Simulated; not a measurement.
# Direct or indirect: HfSeS sheet (P3m1)

```
CELL_PARAMETERS angstrom
3.71123 0.00000 0.00000
-5.56684 3.21402 0.00000
0.00000 0.00000 29.79458
ATOMIC_POSITIONS crystal
Hf 0.00000 0.00000 0.31484
Se 0.00000 0.66667 0.36947
S 0.00000 0.33333 0.26817
```

Method: PBE, independent particles, without spin-orbit coupling, line width 0.1 eV (Gaussian). The band structure gives a fundamental gap of 0.84 eV. The spectrum of vertical transitions near the edge:

| E (eV) | absorbance (%), E ∥ xy |
| --- | --- |
| 0.36 | 0.00 |
| 0.48 | 0.00 |
| 0.60 | 0.00 |
| 0.72 | 0.00 |
| 0.84 | 0.00 |
| 0.96 | 0.00 |
| 1.08 | 0.00 |
| 1.20 | 0.00 |
| 1.32 | 0.00 |
| 1.44 | 0.02 |
| 1.56 | 0.64 |
| 1.68 | 2.92 |
| 1.80 | 4.56 |
| 1.92 | 9.24 |
| 2.04 | 18.19 |
| 2.16 | 21.01 |
| 2.28 | 15.45 |
| 2.40 | 11.05 |
| 2.52 | 8.35 |
| 2.64 | 6.53 |
| 2.76 | 5.32 |
| 2.88 | 4.42 |

Q: Is the gap direct or indirect, and about where do vertical transitions set in?

A: Indirect, by the band path, whose least direct gap is 1.63 eV. The curves fit this: they stay near zero above 0.84 eV and rise only from about 1.6 eV, though a forbidden direct transition would look alike. Lines are broadened by 0.1 eV, which spreads the edge, and phonons, which would give weak absorption from the fundamental gap up, are left out.

Cells made by substitution are models, which may or may not match a known phase.

Run times and hardware (PBE, HfSeS, 3 atoms, k-mesh 14×14×1, cutoff 420 eV), all on 4 threads of AMD EPYC 7R13 (Zen 3), shared host:

| run | dense mesh | wall time |
| --- | --- | --- |
| cell relaxation | – | 21 s |
| SCF and bands | – | 11 s |
| SCF and optical response | 27×27×1 | 2.8 min |

[Logs are printed without paths, hosts, clocks, repeated set-up lines and the standing remarks that a program may print on its own settings, such as how far it seeks lower states.]
